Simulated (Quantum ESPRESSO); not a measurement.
# Si K ELNES/XANES of SiO2 (Quartz, P3_121) from DFT

Aim: the near-edge shape at the Si K edge of SiO2 (Quartz, P3_121), and what the core hole does to it.

Calculated with Quantum ESPRESSO 7.5; X-ray absorption near-edge structure, plane-wave PAW PBE, one-electron final states by a Lanczos continued fraction.

### Step 1. The structure

Symmetry: P3_121, No. 152, trigonal system. The conventional cell has a = 4.916 Å, b = 4.916 Å, c = 5.409 Å, α = 90.00°, β = 90.00°, γ = 120.00°. Nearest to Si lie 4 O at 1.61 Å. Nearest to O lie 2 Si at 1.61 Å. Farther neighbours and most contacts between anions are not listed.

### Step 2. The field without a hole

A plain self-consistent run shows whether there is a gap, which decides the set-up of the core-hole run.

The PAW data sets are made with ld1.x, with reconstruction data.

File scf.in:

```
&control
   calculation='scf', prefix='x', pseudo_dir='../pp', outdir='tmp', tprnfor=.true.
/
&system
   ibrav=0, nat=9, ntyp=3, nbnd=29
   ecutwfc=47, ecutrho=360
   occupations='smearing', smearing='mv', degauss=0.015
/
&electrons
   conv_thr=9.0e-08, electron_maxstep=120
   mixing_beta=0.5
/
ATOMIC_SPECIES
Si3 1.0 Si.pbe-nl-kjpaw.UPF
Si 1.0 Si.pbe-nl-kjpaw.UPF
O 1.0 O.pbe-n-kjpaw.UPF
CELL_PARAMETERS angstrom
  4.91580000 0.00000000 0.00000000
  -2.45790000 4.25720768 0.00000000
  0.00000000 0.00000000 5.40910000
ATOMIC_POSITIONS crystal
Si3  0.46970000 0.46970000 0.00000000
Si   0.00000000 0.53030000 0.66666667
Si   0.53030000 0.00000000 0.33333333
O    0.85380000 0.26800000 0.45233333
O    0.73200000 0.58580000 0.78566667
O    0.41420000 0.14620000 0.11900000
O    0.26800000 0.85380000 0.54766667
O    0.58580000 0.73200000 0.21433333
O    0.14620000 0.41420000 0.88100000
K_POINTS automatic
6 6 5 0 0 0
```

The run is started by

```console
OMP_NUM_THREADS=1 mpirun --oversubscribe --bind-to none -np 8 pw.x -nk 8 -in scf.in > scf.out
```

The program printed:

```text
     [... banner and references ...]
using ibrav=0 with symmetry is DISCOURAGED, use correct ibrav instead

     G-vector sticks info
     --------------------

     Using Slab Decomposition

     bravais-lattice index     =            0
     lattice parameter (alat)  =       9.2895  a.u.
     unit-cell volume          =     763.9073 (a.u.)^3
     number of atoms/cell      =            9
     number of atomic types    =            3
     number of electrons       =        48.00
     number of Kohn-Sham states=           29
     kinetic-energy cutoff     =      47.0000  Ry
     charge density cutoff     =     360.0000  Ry
     scf convergence threshold =      9.0E-08
     mixing beta               =       0.5000
     number of iterations used =            8  plain     mixing
     Exchange-correlation= SLA  PW   PBX  PBC
                           (   1   4   3   4   0   0   0)

     celldm(1)=   9.289516  celldm(2)=   0.000000  celldm(3)=   0.000000
     celldm(4)=   0.000000  celldm(5)=   0.000000  celldm(6)=   0.000000

     crystal axes: (cart. coord. in units of alat)
               a(1) = (   1.000000   0.000000   0.000000 )
               a(2) = (  -0.500000   0.866025   0.000000 )
               a(3) = (   0.000000   0.000000   1.100350 )

     reciprocal axes: (cart. coord. in units 2 pi/alat)
               b(1) = (  1.000000  0.577350 -0.000000 )
               b(2) = (  0.000000  1.154701  0.000000 )
               b(3) = (  0.000000 -0.000000  0.908802 )

     PseudoPot. #1 for Si:     Pseudo is Projector augmented-wave + core cor, Zval =  4.0

     PseudoPot. #2 for Si:     Pseudo is Projector augmented-wave + core cor, Zval =  4.0

     ../pp/O.pbe-n-kjpaw.UPF
     Pseudo is Projector augmented-wave + core cor, Zval =  6.0
     Shape of augmentation charge: PSQ
     Using radial grid of 1095 points,  4 beta functions with:
                l(1) =   0
                l(2) =   0
                l(3) =   1
                l(4) =   1
     Q(r) pseudized with 0 coefficients

     atomic species   valence    mass     pseudopotential
     Si3               4.00     1.00000     Si( 1.00)
     Si                4.00     1.00000     Si( 1.00)
     O                 6.00     1.00000     O ( 1.00)

      2 Sym. Ops. (no inversion) found

   Cartesian axes

     site n.     atom                  positions (alat units)
         1        Si3    tau(   1) = (   0.2348500   0.4067721   0.0000000  )
         2        Si     tau(   2) = (  -0.2651500   0.4592533   0.7335666  )
         3        Si     tau(   3) = (   0.5303000   0.0000000   0.3667833  )
         4        O      tau(   4) = (   0.7198000   0.2320948   0.4977249  )
         5        O      tau(   5) = (   0.4391000   0.5073177   0.8645082  )
         6        O      tau(   6) = (   0.3411000   0.1266129   0.1309416  )
         7        O      tau(   7) = (  -0.1589000   0.7394125   0.6026250  )
         8        O      tau(   8) = (   0.2198000   0.6339306   0.2358417  )
         9        O      tau(   9) = (  -0.0609000   0.3587077   0.9694083  )

     number of k points=    55  Marzari-Vanderbilt smearing, width (Ry)=  0.0150
                       cart. coord. in units 2pi/alat
        k(    1) = (   0.0000000   0.0000000   0.0000000), wk =   0.0111111
        k(    2) = (   0.0000000   0.0000000   0.1817604), wk =   0.0222222
        k(    3) = (   0.0000000   0.0000000   0.3635207), wk =   0.0222222
        k(    4) = (   0.0000000   0.1924501   0.0000000), wk =   0.0444444
        k(    5) = (   0.0000000   0.1924501   0.1817604), wk =   0.0444444
[...]
k(   53) = (  -0.3333333   0.3849002   0.3635207), wk =   0.0444444
        k(   54) = (   0.3333333  -0.3849002   0.3635207), wk =   0.0444444
        k(   55) = (  -0.3333333  -0.3849002  -0.3635207), wk =   0.0444444

     Dense  grid:    88081 G-vectors     FFT dimensions: (  60,  60,  64)

     Smooth grid:    33231 G-vectors     FFT dimensions: (  45,  45,  45)

     Initial potential from superposition of free atoms

     starting charge      47.9983, renormalised to      48.0000
     Starting wfcs are   36 randomized atomic wfcs
     Checking if some PAW data can be deallocated...

     per-process dynamical memory:    69.7 Mb

     Self-consistent Calculation

     iteration #  1     ecut=    47.00 Ry     beta= 0.50
     Davidson diagonalization with overlap
     ethr =  1.00E-02,  avg # of iterations =  4.7

     total energy              =    -389.62688382 Ry
     estimated scf accuracy    <       2.90374775 Ry

     iteration #  2     ecut=    47.00 Ry     beta= 0.50
     Davidson diagonalization with overlap
     ethr =  6.05E-03,  avg # of iterations =  3.5

     total energy              =    -390.72850830 Ry
     estimated scf accuracy    <       0.06454073 Ry

     iteration #  3     ecut=    47.00 Ry     beta= 0.50
     Davidson diagonalization with overlap
     c_bands:  1 eigenvalues not converged
     ethr =  1.34E-04,  avg # of iterations = 14.0

     total energy              =    -391.12396649 Ry
     estimated scf accuracy    <       0.47503879 Ry

     iteration #  4     ecut=    47.00 Ry     beta= 0.50
     Davidson diagonalization with overlap
     ethr =  1.34E-04,  avg # of iterations =  3.0

     total energy              =    -391.05651945 Ry
     estimated scf accuracy    <       0.13541871 Ry

     iteration #  5     ecut=    47.00 Ry     beta= 0.50
     Davidson diagonalization with overlap
     ethr =  1.34E-04,  avg # of iterations =  9.3

     total energy              =    -391.14189845 Ry
     estimated scf accuracy    <       0.20455877 Ry

[...]
c_bands:  1 eigenvalues not converged
     c_bands:  1 eigenvalues not converged
[...]
total energy              =    -391.14498726 Ry
[...]
iteration # 15     ecut=    47.00 Ry     beta= 0.50
     Davidson diagonalization with overlap
     ethr =  4.78E-09,  avg # of iterations =  1.2

     total energy              =    -391.14498756 Ry
     estimated scf accuracy    <       0.00000086 Ry

     iteration # 16     ecut=    47.00 Ry     beta= 0.50
     Davidson diagonalization with overlap
     ethr =  1.78E-09,  avg # of iterations =  1.4

     total energy              =    -391.14498698 Ry
     estimated scf accuracy    <       0.00000125 Ry

     iteration # 17     ecut=    47.00 Ry     beta= 0.50
     Davidson diagonalization with overlap
     ethr =  1.78E-09,  avg # of iterations =  4.0

     End of self-consistent calculation

          k = 0.0000 0.0000 0.0000 (  4145 PWs)   bands (ev):

   -16.9285 -15.3997 -15.3997 -14.7585 -14.7190 -14.7190  -5.7348  -5.7348
    -2.9113  -2.8754  -2.7171  -2.7171  -0.4300  -0.4300  -0.1861   0.0595
     1.0221   1.0221   1.0505   1.5166   1.5166   1.8280   2.1984   2.1985
     8.5096  11.8387  11.8387  12.2942  12.2942

     [... bands of 54 further k-points ...]

     the Fermi energy is     6.5906 ev

!    total energy              =    -391.14498715 Ry
     total all-electron energy =     -2644.263923 Ry
     estimated scf accuracy    <       0.00000007 Ry
     smearing contrib. (-TS)   =      -0.00000000 Ry
     internal energy E=F+TS    =    -391.14498715 Ry

     The total energy is F=E-TS. E is the sum of the following terms:
     one-electron contribution =    -101.88498872 Ry
     hartree contribution      =      78.35276344 Ry
     xc contribution           =     -60.93429259 Ry
     ewald contribution        =    -138.83709458 Ry
     one-center paw contrib.   =    -167.84137470 Ry

     convergence has been achieved in  17 iterations

     Forces acting on atoms (cartesian axes, Ry/au):

     atom    1 type  1   force =     0.00019293    0.00033416    0.00000000
     atom    2 type  2   force =     0.00019263   -0.00033437    0.00000144
     atom    3 type  2   force =    -0.00038588   -0.00000036   -0.00000144
     atom    4 type  3   force =     0.01253746   -0.00065590   -0.00640726
     atom    5 type  3   force =    -0.00570392    0.01118499   -0.00640467
     atom    6 type  3   force =    -0.00683582   -0.01052740   -0.00640672
     atom    7 type  3   force =    -0.00683675    0.01052981    0.00640726
     atom    8 type  3   force =     0.01253845    0.00065275    0.00640467
     atom    9 type  3   force =    -0.00569909   -0.01118369    0.00640672

     Total force =     0.034530     Total SCF correction =     0.000120

     XML data file, charge density, pseudopotentials, collected wavefunctions

=------------------------------------------------------------------------------=
   JOB DONE.
=------------------------------------------------------------------------------=
```

Elapsed: 1.7 min, on 8 MPI ranks of Arm Neoverse N1, shared host; peak memory 0.13 GiB.

Absorbing atoms carry a label of their own (element plus a letter or digit), as the spectrum program needs them as separate species.

The mesh shows a gap of 6.00 eV, so the hole is first treated in a charged cell, without the excited electron.

### Step 3. Spectrum without a core hole, Si atom 1

Without a hole the spectrum is the empty density of states of the right symmetry on the absorber, weighted by matrix elements. It needs only the small cell and serves as the baseline.

The absorber has 4 O at 1.61 Å (tetrahedral, site symmetry 2).

File xspectra.in:

```
&input_xspectra
   calculation='xanes_dipole', edge='K'
   prefix='x', outdir='tmp', xiabs=1, xe0=5.5115
   xonly_plot=.false., x_save_file='xanes.sav'
   xniter=3000, xcheck_conv=20, xerror=0.005
   xcoordcrys=.false., xepsilon(1)=1, xepsilon(2)=0, xepsilon(3)=0
/
&plot
   xnepoint=413, xemin=-10, xemax=45, terminator=.true., cut_occ_states=.true.
   xgamma=0.4
/
&pseudos
   filecore='../Si.wfc'
/
&cut_occ
   cut_desmooth=0.1, cut_stepl=0.05, cut_stepu=0.05, cut_ierror=1e-5
/
5 5 4 0 0 0
```

The run is started by

```console
OMP_NUM_THREADS=1 mpirun --oversubscribe --bind-to none -np 8 xspectra.x -nk 8 -in xspectra.in > xspectra.out
```

The program printed:

```text
     [... banner and references ...]
Reading input_file

     calculation: xanes_dipole

     xepsilon  [cartesian coordinates]:   1.000000   0.000000   0.000000

     xonly_plot: FALSE
        => complete calculation: Lanczos + spectrum plot

     filecore (core-wavefunction file): ../Si.wfc

     main plot parameters:
        cut_occ_states: TRUE
        gamma_mode:  constant
        -> using xgamma [eV]:  0.40
        xemin [eV]: -10.00
        xemax [eV]:  45.00
        xnepoint:  413
        xe0 [eV]:   5.511500 (energy zero read in input file)

[...]
Results of STEP 1 successfully written in x_save_file
     x_save_file name:
     ->  xanes.sav
     x_save_file version:  2

     ... End STEP 1 ...

     ... Begin STEP 2 ...

     The spectrum is calculated using the following parameters:
        xe0 [eV]:    5.5115
        the occupied states are elimintate from the spectrum
        xemin [eV]: -10.00
        xemax [eV]:  45.00
        xnepoint:  413
        constant broadening parameter [eV]:    0.400
        Core level energy [eV]:  -1839.
         (from electron binding energy of neutral atoms in X-ray data booklet)

     Cross-section successfully written in xanes.dat

     ... End STEP 2 ...

                                END JOB XSpectra
```

Wall time 3 min (8 MPI ranks); peak memory 0.1 GiB.

The Si K spectrum, Si atom 1, no core hole (energy from the lowest empty level; intensity scaled to a mean of 1 over the first 20 eV; the points at xe0, where the cut of filled states can leave a spike, are interpolated; polarised curves are means over the symmetry-equivalent atoms):

| E (eV) | isotropic | ε ⊥ c | ε ∥ c |
| --- | --- | --- | --- |
| -2.0 | 0.03 | 0.03 | 0.03 |
| -1.5 | 0.04 | 0.04 | 0.04 |
| -1.0 | 0.04 | 0.04 | 0.04 |
| -0.5 | 0.05 | 0.05 | 0.05 |
| 0.0 | 0.06 | 0.06 | 0.06 |
| 0.5 | 0.08 | 0.08 | 0.08 |
| 1.0 | 0.11 | 0.11 | 0.10 |
| 1.5 | 0.16 | 0.16 | 0.15 |
| 2.0 | 0.26 | 0.26 | 0.24 |
| 2.5 | 0.44 | 0.46 | 0.40 |
| 3.0 | 0.90 | 0.97 | 0.76 |
| 3.5 | 1.49 | 1.53 | 1.42 |
| 4.0 | 1.59 | 1.50 | 1.79 |
| 4.5 | 1.65 | 1.62 | 1.72 |
| 5.0 | 1.44 | 1.52 | 1.28 |
| 5.5 | 1.31 | 1.41 | 1.11 |
| 6.0 | 1.34 | 1.43 | 1.15 |
| 6.5 | 1.25 | 1.35 | 1.06 |
| 7.0 | 0.97 | 0.94 | 1.01 |
| 7.5 | 0.82 | 0.68 | 1.10 |
| 8.0 | 0.85 | 0.69 | 1.17 |
| 8.5 | 0.99 | 0.89 | 1.21 |
| 9.0 | 1.26 | 1.22 | 1.34 |
| 9.5 | 1.44 | 1.41 | 1.51 |
| 10.0 | 1.15 | 1.17 | 1.09 |
| 10.5 | 0.94 | 1.01 | 0.81 |
| 11.0 | 1.09 | 1.22 | 0.81 |
| 11.5 | 1.10 | 1.24 | 0.82 |
| 12.0 | 1.07 | 1.18 | 0.84 |
| 12.5 | 1.05 | 1.09 | 0.97 |
| 13.0 | 1.07 | 1.03 | 1.15 |
| 13.5 | 1.08 | 0.98 | 1.26 |
| 14.0 | 0.98 | 0.89 | 1.14 |
| 14.5 | 1.03 | 0.94 | 1.20 |
| 15.0 | 1.05 | 1.01 | 1.13 |
| 15.5 | 1.02 | 0.98 | 1.11 |
| 16.0 | 0.99 | 0.96 | 1.06 |
| 16.5 | 1.02 | 0.98 | 1.10 |
| 17.0 | 0.91 | 0.88 | 0.98 |
| 17.5 | 0.93 | 0.91 | 0.97 |
| 18.0 | 0.92 | 0.92 | 0.94 |
| 18.5 | 1.08 | 1.07 | 1.12 |
| 19.0 | 1.13 | 1.10 | 1.18 |
| 19.5 | 1.26 | 1.26 | 1.25 |
| 20.0 | 1.36 | 1.39 | 1.30 |
| 20.5 | 1.24 | 1.21 | 1.30 |
| 21.0 | 1.29 | 1.24 | 1.41 |
| 21.5 | 1.41 | 1.37 | 1.49 |
| 22.0 | 1.49 | 1.52 | 1.44 |
| 22.5 | 1.51 | 1.54 | 1.46 |
| 23.0 | 1.48 | 1.52 | 1.39 |
| 23.5 | 1.47 | 1.51 | 1.37 |
| 24.0 | 1.30 | 1.30 | 1.30 |
| 24.5 | 1.29 | 1.24 | 1.40 |
| 25.0 | 1.30 | 1.26 | 1.39 |
| 25.5 | 1.36 | 1.42 | 1.25 |
| 26.0 | 1.41 | 1.51 | 1.22 |
| 26.5 | 1.40 | 1.51 | 1.19 |
| 27.0 | 1.38 | 1.45 | 1.26 |
| 27.5 | 1.34 | 1.38 | 1.25 |
| 28.0 | 1.27 | 1.34 | 1.14 |
| 28.5 | 1.21 | 1.23 | 1.19 |
| 29.0 | 1.14 | 1.13 | 1.17 |
| 29.5 | 1.06 | 1.04 | 1.11 |
| 30.0 | 1.01 | 0.95 | 1.14 |
| 30.5 | 0.82 | 0.77 | 0.92 |
| 31.0 | 0.75 | 0.73 | 0.81 |
| 31.5 | 0.79 | 0.76 | 0.85 |
| 32.0 | 0.74 | 0.72 | 0.79 |

Main maxima below 24 eV (height): 4.5 eV (1.65), 6.1 eV (1.34), 9.4 eV (1.46), 11.3 eV (1.13), 20.0 eV (1.37) and 22.2 eV (1.54). A K edge sees empty p states on the absorber.

### Step 4. Another broadening

The final state's lifetime shortens with energy, so measured features broaden above the edge; the saved Lanczos coefficients are redrawn with a width that grows.

File xspectra_plot.in:

```
&input_xspectra
   calculation='xanes_dipole', edge='K'
   prefix='x', outdir='tmp', xiabs=1, xe0=5.5115
   xonly_plot=.true., x_save_file='xanes.sav'
   xniter=3000, xcheck_conv=20, xerror=0.005
   xcoordcrys=.false., xepsilon(1)=1, xepsilon(2)=0, xepsilon(3)=0
/
&plot
   xnepoint=413, xemin=-10, xemax=45, terminator=.true., cut_occ_states=.true.
   gamma_mode='variable', gamma_energy(1)=4, gamma_energy(2)=25, gamma_value(1)=0.3, gamma_value(2)=2.5
/
&pseudos
   filecore='../Si.wfc'
/
&cut_occ
   cut_desmooth=0.1, cut_stepl=0.05, cut_stepu=0.05, cut_ierror=1e-5
/
5 5 4 0 0 0
```

The run is started by

```console
OMP_NUM_THREADS=1 xspectra.x -in xspectra_plot.in > xspectra_plot.out
```

The program printed:

```text
     [... banner and references ...]
Reading input_file
     -------------------------------------------------------------------------

     calculation: xanes_dipole

     xonly_plot: TRUE
        => only the spectrum plot

     main plot parameters:
        cut_occ_states: TRUE
        gamma_mode:  variable
        -> first, constant up to point ( 4.00, 0.30) [eV]
        -> then, linear up to point (25.00, 2.50) [eV]
        -> finally, constant up to xemax
        xemin [eV]: -10.00
        xemax [eV]:  45.00
        xnepoint:  413
[...]
xemin [eV]: -10.00
        xemax [eV]:  45.00
        xnepoint:  413
        energy-dependent broadening parameter:
         -> first, constant up to point ( 4.00, 0.30) [eV]
         -> then, linear up to point (25.00, 2.50) [eV]
         -> finally, constant up to xemax
        Core level energy [eV]:  -1839.
         (from electron binding energy of neutral atoms in X-ray data booklet)

     Cross-section successfully written in xanes.dat

     -------------------------------------------------------------------------
                                END JOB XSpectra
     -------------------------------------------------------------------------
[key lines of the parts left out:]
Fermi level [eV]:   2.5133
```

The job ended after 6.9 s (1 MPI rank; peak memory 0.05 GiB).

With a Lorentzian half width 0.3 eV up to 4 eV, rising linearly to 2.5 eV at 25 eV (counted from xe0, 3.0 eV below the zero used here), the maxima are 4.4 eV (1.53), 9.4 eV (1.16) and 22.9 eV (1.26).

### Step 5. Cell without a hole, the energy reference

The photon energy needs a difference of total energies, so the cell and mesh of the coming hole run are first run without a hole.

File scf.in:

```
&control
   calculation='scf', prefix='x', pseudo_dir='../pp', outdir='tmp', tprnfor=.true.
/
&system
   ibrav=0, nat=9, ntyp=2, nbnd=28
   ecutwfc=47, ecutrho=360
   occupations='fixed'
/
&electrons
   conv_thr=9.0e-08, electron_maxstep=120
   mixing_beta=0.5
/
ATOMIC_SPECIES
Si 1.0 Si.pbe-nl-kjpaw.UPF
O 1.0 O.pbe-n-kjpaw.UPF
CELL_PARAMETERS angstrom
  2.45790000 -4.25720768 0.00000000
  -2.45790000 -4.25720768 0.00000000
  0.00000000 0.00000000 -5.40910000
ATOMIC_POSITIONS crystal
Si   0.00000000 0.53030000 0.00000000
Si   0.46970000 0.00000000 0.33333333
Si   0.53030000 0.46970000 0.66666667
O    0.58580000 0.14620000 0.54766667
O    0.14620000 0.26800000 0.21433333
O    0.26800000 0.58580000 0.88100000
O    0.41420000 0.73200000 0.45233333
O    0.85380000 0.41420000 0.78566667
O    0.73200000 0.85380000 0.11900000
K_POINTS automatic
4 4 4 0 0 0
```

The run is started by

```console
OMP_NUM_THREADS=1 mpirun --oversubscribe --bind-to none -np 8 pw.x -nk 8 -in scf.in > scf.out
```

The program printed:

```text
     [... banner and references ...]
[banner, memory and clock lines left out]
using ibrav=0 with symmetry is DISCOURAGED, use correct ibrav instead

     G-vector sticks info

     bravais-lattice index     =            0
     lattice parameter (alat)  =       9.2895  a.u.
     unit-cell volume          =     763.9073 (a.u.)^3
     number of atoms/cell      =            9
     number of atomic types    =            2
     number of electrons       =        48.00
[...]
Forces acting on atoms (cartesian axes, Ry/au):

     atom    1 type  1   force =     0.00018669    0.00032336    0.00000000
     atom    2 type  1   force =     0.00018669   -0.00032336   -0.00000000
     atom    3 type  1   force =    -0.00037338    0.00000000   -0.00000000
[...]
atom    8 type  2   force =     0.01277058    0.00068946    0.00650284
     atom    9 type  2   force =    -0.00578819   -0.01140438    0.00650284

     Total force =     0.035150     Total SCF correction =     0.000111

     XML data file, charge density, pseudopotentials, collected wavefunctions
[key lines of the parts left out:]
!    total energy              =    -391.14498934 Ry
convergence has been achieved in  16 iterations
```

Run time: 36 s. Hardware: 8 MPI ranks; peak memory 0.13 GiB; 4.8 min of CPU time.

Reference energy: -35977.043 eV with the cores included.

[end of part 1 of 4]

[Banner, clock and machine lines of the logs are left out without a mark of their own.]

[Logs are printed without paths, hosts, clocks, repeated set-up lines and the standing remarks that a program may print on its own settings, such as how far it seeks lower states.]

[Hosts, paths, dates, database ids (printed as entryN), source tags and the programs' standing remarks are cut or masked in the printed files.]

[Lists of maxima count a maximum above −3 eV only where it reaches 4 % of the highest in the window and stands out from its surroundings by 2 % of it (1.5 % where it reaches 55 %); shoulders and weaker maxima are passed over, and of the rest the first, up to two pre-edge ones and the few strongest are named.]
